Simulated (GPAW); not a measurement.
# Energy-loss spectra of Mg2Ge at finite momentum

What would EELS show for Mg2Ge at finite q? The cell comes from an older database entry, whose edges can differ from later determinations, mostly by under a per cent.

Program: GPAW 26.7.0. Level of theory: DFT, PBE, plane-wave PAW (GPAW data sets), scalar-relativistic, RPA, finite momentum transfer. Results are calculated unless marked as measured.

Report form: the programs' logs are mostly left out.

The database entry behind the starting cell differs from later determinations by our own check (0.1 to 0.3 % short, probably kX units), so it need not match the best structure at ambient conditions.

## Step 1: Set-up

The structure is cubic, space group Fm-3m (No. 225). Conventional cell: a = 6.378 Å, b = 6.378 Å, c = 6.378 Å, α = 90.00°, β = 90.00°, γ = 90.00°. Nearest to Ge lie 8 Mg at 2.76 Å. Nearest to Mg lie 4 Ge at 2.76 Å. Farther neighbours are not listed.

## Step 2: Ground state

The self-consistent density comes first; it also tells whether there is a gap, which decides the occupations and the need for a Drude term.

This step: DFT, PBE, plane-wave PAW (GPAW data sets), scalar-relativistic, ground state (GPAW 26.7.0).

gs.py

```python
from ase import Atoms
from ase.dft.bandgap import bandgap
from gpaw import GPAW, PW, FermiDirac

atoms = Atoms(['Ge', 'Mg', 'Mg'],
              cell=[[0.000000000000, 3.189000000000, 3.189000000000],
                    [3.189000000000, 0.000000000000, 3.189000000000],
                    [3.189000000000, 3.189000000000, 0.000000000000]],
              scaled_positions=[[0.000000000000, 0.000000000000, 0.000000000000],
                                [0.750000000000, 0.750000000000, 0.750000000000],
                                [0.250000000000, 0.250000000000, 0.250000000000]],
              pbc=[True, True, True])
atoms.calc = GPAW(mode=PW(500), xc='PBE', kpts={'size': (6, 6, 6), 'gamma': True},
                  occupations=FermiDirac(0.05), maxiter=150, txt='gs.txt')
print('energy (eV)', atoms.get_potential_energy())
print('Fermi level (eV)', atoms.calc.get_fermi_level())
print('valence electrons', atoms.calc.get_number_of_electrons())
print('gap (eV)', bandgap(atoms.calc, output=None)[0])
print('direct gap (eV)', bandgap(atoms.calc, direct=True, output=None)[0])
atoms.calc.write('gs.gpw')
```

Command:

```
OMP_NUM_THREADS=1 python gs.py
```

The job ended after 8.4 s (1 thread of Arm Neoverse V2, shared host; peak memory 0.15 GiB).

Numbers from this step:

```
energy       : -8.521 eV
Fermi energy : 4.620 eV
electrons    : 24
```

The gap, 0.13 eV, is so small that the occupations stay smeared.

## Step 3: Bands for the response

At the fixed density, many empty bands are solved on the mesh of the response, since the spectrum sums over them.

This step: DFT, PBE, plane-wave PAW (GPAW data sets), scalar-relativistic, bands at fixed density (GPAW 26.7.0).

nscf.py

```python
from ase.dft.bandgap import bandgap
from gpaw import GPAW, FermiDirac

calc = GPAW('gs.gpw').fixed_density(kpts={'size': (18, 18, 18), 'gamma': True}, nbands=50, convergence={'bands': 44},
                                    occupations=FermiDirac(0.05), txt='nscf.txt')
print('gap (eV)', bandgap(calc, output=None)[0])
print('direct gap (eV)', bandgap(calc, direct=True, output=None)[0])
print('top band over the Fermi level (eV)', min(calc.get_eigenvalues(kpt=k)[43] for k in range(len(calc.get_ibz_k_points()))) - calc.get_fermi_level())
calc.write('full.gpw', mode='all')
```

Command:

```
OMP_NUM_THREADS=1 python nscf.py
```

Wall time 5.5 min (1 thread); peak memory 0.48 GiB.

## Step 4: Loss at finite momentum

At finite momentum transfer the loss function −Im 1/ε shows plasmons and single-particle transitions.

This step: DFT, PBE, plane-wave PAW (GPAW data sets), scalar-relativistic, RPA, finite momentum transfer (GPAW 26.7.0).

eels.py

```python
import numpy as np
from gpaw.response.df import DielectricFunction

df = DielectricFunction('full.gpw', frequencies={'type': 'nonlinear', 'domega0': 0.03, 'omega2': 8},
                        ecut=80,
                        eta=0.2,
                        nbands=44,
                        txt='df.txt')
for i, q_c in enumerate([[0.0555555556, 0.0000000000, 0.0000000000], [0.1666666667, 0.0000000000, 0.0000000000], [0.3333333333, 0.0000000000, 0.0000000000], [0.5000000000, 0.0000000000, 0.0000000000], [0.7777777778, 0.0000000000, 0.0000000000], [1.0000000000, 0.0000000000, 0.0000000000]]):
    df.get_eels_spectrum(xc='RPA', q_c=np.array(q_c), filename=f'eels_{i}.csv')
```

Command:

```
OMP_NUM_THREADS=1 python eels.py
```

Run time: 10 min. Hardware: 1 thread; peak memory 0.55 GiB.

This step gave:

- centre of weight of the strongest loss peak in the window: 12.81 eV

The momentum lies along (-0.58, 0.58, 0.58); shown as far as the bands summed reach, 28 eV. The loss function −Im 1/ε(q,E) by energy loss; read off at these points:

```csv
energy loss (eV),q = 0.09 Å⁻¹,q = 0.28 Å⁻¹,q = 0.57 Å⁻¹,q = 0.85 Å⁻¹,q = 1.33 Å⁻¹
0.0,0,0,0,0,0
1.0,0.00452,0.00370,0.00380,0.00416,0.00260
2.0,0.0176,0.0122,0.0110,0.00990,0.00835
3.0,0.0405,0.0311,0.0211,0.0173,0.0242
4.0,0.0650,0.0566,0.0384,0.0372,0.0534
5.0,0.0959,0.0862,0.0661,0.0580,0.115
6.0,0.130,0.127,0.104,0.122,0.156
7.0,0.169,0.158,0.134,0.155,0.178
8.0,0.217,0.213,0.191,0.188,0.188
9.0,0.313,0.302,0.307,0.255,0.212
10.0,0.540,0.495,0.496,0.438,0.254
11.0,1.13,0.983,0.820,0.643,0.324
12.0,2.93,2.51,1.40,0.755,0.401
12.8,5.48,4.54,2.07,0.880,0.448
13.0,5.24,4.52,2.27,0.938,0.437
14.0,2.05,2.62,2.90,1.33,0.429
14.3,1.88,2.24,2.90,1.55,0.451
15.0,1.40,1.62,2.55,1.97,0.550
15.7,1.09,1.23,1.93,2.22,0.642
16.0,0.920,1.05,1.68,2.18,0.712
17.0,0.606,0.706,1.06,1.98,0.902
18.0,0.447,0.543,0.817,1.59,1.15
19.0,0.376,0.430,0.579,0.892,1.23
20.0,0.366,0.367,0.411,0.593,1.34
21.0,0.308,0.295,0.290,0.392,1.23
22.0,0.251,0.239,0.207,0.266,0.955
23.0,0.183,0.160,0.154,0.189,0.613
24.0,0.121,0.106,0.108,0.133,0.409
25.0,0.0932,0.0850,0.0879,0.110,0.329
26.0,0.0805,0.0753,0.0755,0.0905,0.236
27.0,0.0587,0.0658,0.0606,0.0737,0.197
```

The loss function −Im 1/ε(q,E) (q = 0.09 Å⁻¹) has its highest peak at 12.8 eV.

## Step 5: Summary of results

| Quantity | Value |
| --- | --- |
| centre of weight of the strongest loss peak in the window (loss at finite momentum, q = 0.10 per Å) | 12.8 eV |

What this shows: At q = 0.09 Å⁻¹ the loss function has distinct maxima near 12.8 eV. Heights and fine structure depend on the k-mesh and the broadening typed. The window ends at 28 eV, and stronger loss can lie above it. 

[Machine, clock and banner lines and Python warnings are left out of the logs.]

[Logs are printed without paths, hosts, clocks, repeated set-up lines and the standing remarks that a program may print on its own settings, such as how far it seeks lower states.]

[Hosts, paths, dates, database ids (printed as entryN), source tags and the programs' standing remarks are cut or masked in the printed files.]
